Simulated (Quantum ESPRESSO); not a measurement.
# FePt3 (Isoferroplatinum): parallel and opposed starts

Aim: find out which collinear order of FePt3 (Isoferroplatinum) costs least.

Method: PBEsol; plane waves with GBRV 1.5 PBEsol potentials, no spin-orbit coupling, in Quantum ESPRESSO 7.5.

This is a report of a sequence of runs, with most program output left out.

## 1. Starting point

It takes space group Pm-3m (No. 221, cubic). The conventional cell has a = 3.864 Å, b = 3.864 Å, c = 3.864 Å, α = 90.00°, β = 90.00°, γ = 90.00°. Fe has 12 Pt at 2.73 Å nearest. Pt has 4 Fe at 2.73 Å and 8 Pt at 2.73 Å nearest. Farther neighbours are not listed.

The cell comes from the Crystallography Open Database.

## 2. Start 1: ferro +

The signs are those of the starting moments on the seeded atoms, the atoms that are given a moment.

Contents of pw.in:

```
&CONTROL
  calculation = 'scf'
  prefix = 'pwscf'
  outdir = './tmp'
  pseudo_dir = './pseudo'
  disk_io = 'nowf'
/
&SYSTEM
  ibrav = 0
  nat = 4
  ntyp = 2
  ecutwfc = 40
  ecutrho = 280
  nbnd = 43
  occupations = 'smearing'
  smearing = 'fd'
  degauss = 0.00734986
  nspin = 2
  starting_magnetization(1) = 0.175
  starting_magnetization(2) = 0
/
&ELECTRONS
  conv_thr = 8d-09
  electron_maxstep = 150
  mixing_beta = 0.3
/
ATOMIC_SPECIES
Fe     55.8450 fe_pbesol_v1.5.uspp.F.UPF
Pt    195.0840 pt_pbesol_v1.4.uspp.F.UPF
CELL_PARAMETERS angstrom
   3.8640000000    0.0000000000    0.0000000000
   0.0000000000    3.8640000000    0.0000000000
   0.0000000000    0.0000000000    3.8640000000
ATOMIC_POSITIONS crystal
Fe      0.0000000000    0.0000000000    0.0000000000
Pt      0.0000000000    0.5000000000    0.5000000000
Pt      0.5000000000    0.0000000000    0.5000000000
Pt      0.5000000000    0.5000000000    0.0000000000
K_POINTS automatic
8 8 8 0 0 0
```

Run with:

```bash
OMP_NUM_THREADS=1 mpirun -n 4 pw.x -nk 4 -in pw.in > pw.out
```

The job ended after 24 s (4 MPI ranks of Intel Xeon Platinum 8488C (Sapphire Rapids), shared host; peak memory 0.46 GiB).

Spin moment in the atom's sphere by atom:

```
atom  spin moment in the atom's sphere (μB)
 Fe1                                   3.25
 Pt2                                   0.33
 Pt3                                   0.33
 Pt4                                   0.33
```

Numbers from this step:

* smearing term TS: 0.1440 eV
* magnetization: 4.194 μB
* absolute magnetization: 4.368 μB
* final state: ferromagnetic

## 3. Start 2: antiferro q=(0,1/2,1/2) +−

This order needs a doubled cell of 8 atoms. The wavevector q is in fractions of the reciprocal vectors of the crystal's primitive cell, as the cells of these inputs are built from it; moments change sign between cells as cos(2π q·R).

Contents of pw.in:

```
&CONTROL
  calculation = 'scf'
  prefix = 'pwscf'
  outdir = './tmp'
  pseudo_dir = './pseudo'
  disk_io = 'nowf'
/
&SYSTEM
  ibrav = 0
  nat = 8
  ntyp = 3
  ecutwfc = 40
  ecutrho = 280
  nbnd = 79
  occupations = 'smearing'
  smearing = 'fd'
  degauss = 0.00734986
  nspin = 2
  starting_magnetization(1) = 0.175
  starting_magnetization(2) = -0.175
  starting_magnetization(3) = 0
/
&ELECTRONS
  conv_thr = 1.6d-08
  electron_maxstep = 150
  mixing_beta = 0.3
/
ATOMIC_SPECIES
Fe1    55.8450 fe_pbesol_v1.5.uspp.F.UPF
Fe2    55.8450 fe_pbesol_v1.5.uspp.F.UPF
Pt    195.0840 pt_pbesol_v1.4.uspp.F.UPF
CELL_PARAMETERS angstrom
   3.8640000000    0.0000000000    0.0000000000
   0.0000000000    7.7280000000    0.0000000000
   0.0000000000    3.8640000000    3.8640000000
ATOMIC_POSITIONS crystal
Fe1     0.0000000000    0.0000000000    0.0000000000
Fe2     0.0000000000    0.5000000000    0.0000000000
Pt      0.0000000000    0.0000000000    0.5000000000
Pt      0.0000000000    0.5000000000    0.5000000000
Pt      0.5000000000    0.7500000000    0.5000000000
Pt      0.5000000000    0.2500000000    0.5000000000
Pt      0.5000000000    0.2500000000    0.0000000000
Pt      0.5000000000    0.7500000000    0.0000000000
K_POINTS automatic
8 4 8 0 0 0
```

Elapsed: 3 min, on 4 MPI ranks; peak memory 0.99 GiB; 12 min of CPU time.

Spin moment in the atom's sphere by atom:

```
atom  spin moment in the atom's sphere (μB)
 Fe1                                   3.28
 Fe2                                  -3.28
 Pt3                                   0.00
 Pt4                                   0.00
 Pt5                                   0.00
 Pt6                                   0.00
 Pt7                                   0.00
 Pt8                                   0.00
```

Read from the output:

```
smearing term TS       : 0.2173 eV
magnetization          : 0 μB
absolute magnetization : 7.106 μB
final state            : antiferromagnetic
```

## 4. Run 3, typed as antiferro q=(0,0,1/2) +−

The cell is doubled to 8 atoms to hold this order.

Contents of pw.in:

```
&CONTROL
  calculation = 'scf'
  prefix = 'pwscf'
  outdir = './tmp'
  pseudo_dir = './pseudo'
  disk_io = 'nowf'
/
&SYSTEM
  ibrav = 0
  nat = 8
  ntyp = 3
  ecutwfc = 40
  ecutrho = 280
  nbnd = 79
  occupations = 'smearing'
  smearing = 'fd'
  degauss = 0.00734986
  nspin = 2
  starting_magnetization(1) = 0.175
  starting_magnetization(2) = -0.175
  starting_magnetization(3) = 0
/
&ELECTRONS
  conv_thr = 1.6d-08
  electron_maxstep = 150
  mixing_beta = 0.3
/
ATOMIC_SPECIES
Fe1    55.8450 fe_pbesol_v1.5.uspp.F.UPF
Fe2    55.8450 fe_pbesol_v1.5.uspp.F.UPF
Pt    195.0840 pt_pbesol_v1.4.uspp.F.UPF
CELL_PARAMETERS angstrom
   3.8640000000    0.0000000000    0.0000000000
   0.0000000000    3.8640000000    0.0000000000
   0.0000000000    0.0000000000    7.7280000000
ATOMIC_POSITIONS crystal
Fe1     0.0000000000    0.0000000000    0.0000000000
Fe2     0.0000000000    0.0000000000    0.5000000000
Pt      0.0000000000    0.5000000000    0.2500000000
Pt      0.0000000000    0.5000000000    0.7500000000
Pt      0.5000000000    0.0000000000    0.2500000000
Pt      0.5000000000    0.0000000000    0.7500000000
Pt      0.5000000000    0.5000000000    0.0000000000
Pt      0.5000000000    0.5000000000    0.5000000000
K_POINTS automatic
8 8 4 0 0 0
```

Wall time 2.5 min (4 MPI ranks); peak memory 0.95 GiB; 9.9 min of CPU time.

Spin moment in the atom's sphere by atom:

```
atom  spin moment in the atom's sphere (μB)
 Fe1                                   3.30
 Fe2                                  -3.30
 Pt3                                   0.00
 Pt4                                   0.00
 Pt5                                   0.00
 Pt6                                   0.00
 Pt7                                   0.15
 Pt8                                  -0.15
```

Numbers from this step:

```yaml
smearing_term_ts: 0.2301 eV
magnetization: 0 μB
absolute_magnetization: 7.329 μB
final_state: antiferromagnetic
```

## 5. Run 4, typed as no spin polarisation

Contents of pw.in:

```
&CONTROL
  calculation = 'scf'
  prefix = 'pwscf'
  outdir = './tmp'
  pseudo_dir = './pseudo'
  disk_io = 'nowf'
/
&SYSTEM
  ibrav = 0
  nat = 4
  ntyp = 2
  ecutwfc = 40
  ecutrho = 280
  nbnd = 42
  occupations = 'smearing'
  smearing = 'fd'
  degauss = 0.00734986
/
&ELECTRONS
  conv_thr = 8d-09
  electron_maxstep = 150
  mixing_beta = 0.3
/
ATOMIC_SPECIES
Fe     55.8450 fe_pbesol_v1.5.uspp.F.UPF
Pt    195.0840 pt_pbesol_v1.4.uspp.F.UPF
CELL_PARAMETERS angstrom
   3.8640000000    0.0000000000    0.0000000000
   0.0000000000    3.8640000000    0.0000000000
   0.0000000000    0.0000000000    3.8640000000
ATOMIC_POSITIONS crystal
Fe      0.0000000000    0.0000000000    0.0000000000
Pt      0.0000000000    0.5000000000    0.5000000000
Pt      0.5000000000    0.0000000000    0.5000000000
Pt      0.5000000000    0.5000000000    0.0000000000
K_POINTS automatic
8 8 8 0 0 0
```

Wall time 15 s (4 MPI ranks); peak memory 0.39 GiB; 59 s of CPU time.

Numbers from this step:

```
smearing term TS : 0.2817 eV
final state      : non-magnetic (no spin polarisation)
```

## 6. Ranking

An order is kept where moments of 0.15 μB or more survive with the typed signs; meshes match where a doubled cell samples the same k points as the first cell.

Orders:

```
                     start        final state  typed order kept  energy over the lowest (meV a seeded atom)  largest site moment (μB)  net moment (μB a cell of the first run)  mesh matched  CPU time (s)
                   ferro +      ferromagnetic               yes                                       86.61                     3.255                                    4.194           yes         93.11
antiferro q=(0,1/2,1/2) +-  antiferromagnetic               yes                                           0                     3.281                                        0           yes         719.7
  antiferro q=(0,0,1/2) +-  antiferromagnetic               yes                                       16.52                     3.304                                        0           yes         594.4
      no spin polarisation       non-magnetic                 -                                        1110                         0                                        0           yes         59.05
```

## 7. A Heisenberg model

E = −Σ J e·e over ordered pairs of unit vectors, so each pair counts twice. As many shells are taken as there are differences of energy, so the couplings are solved for and no residual tests the model; further shells are folded in, and shells whose pairs keep their relative signs in all orders cancel and are not probed. Couplings from the energies:

```
 pair  distance (Å)  neighbours an atom  J (meV)
Fe-Fe         3.864                   6   -4.131
Fe-Fe         5.465                  12   -3.348
```

## 8. Outcome

```yaml
lowest_state_found: antiferromagnetic (from antiferro q=(0,1/2,1/2) +-)
largest_site_moment: 3.28 μB
next_state_with_moments: antiferromagnetic, 16.5 meV a seeded atom higher
state_without_moments: 1110 meV a seeded atom higher
j_of_the_weightiest_shell: -3.35 meV
```

Forming the moments gains more than four times the spread of the orders, as local moments do. The smearing terms TS of the orders run from 109 to 144 meV a seeded atom, so the differences would change at a smaller width: an order with a larger TS is lowered more by the smearing. The largest moment changes by 1.5 % between the kept orders, as for well localised moments. This is the lowest of 4 collinear or spinless starts, no proof of the ground state. Energies are free energies at an electronic temperature of 1160 K, which lowers moments and differences where the moments are itinerant.

[Logs and program files are shortened in this print: banners, set-up blocks, solver, clock and traceback lines can be left out without a mark of their own.]

[Logs are printed without paths, hosts, clocks, repeated set-up lines and the standing remarks that a program may print on its own settings, such as how far it seeks lower states.]

[Hosts, paths, dates, database ids (printed as entryN), source tags and the programs' standing remarks are cut or masked in the printed files.]

[Where a cell is said to come from a database of computed structures, the database is the Materials Project.]
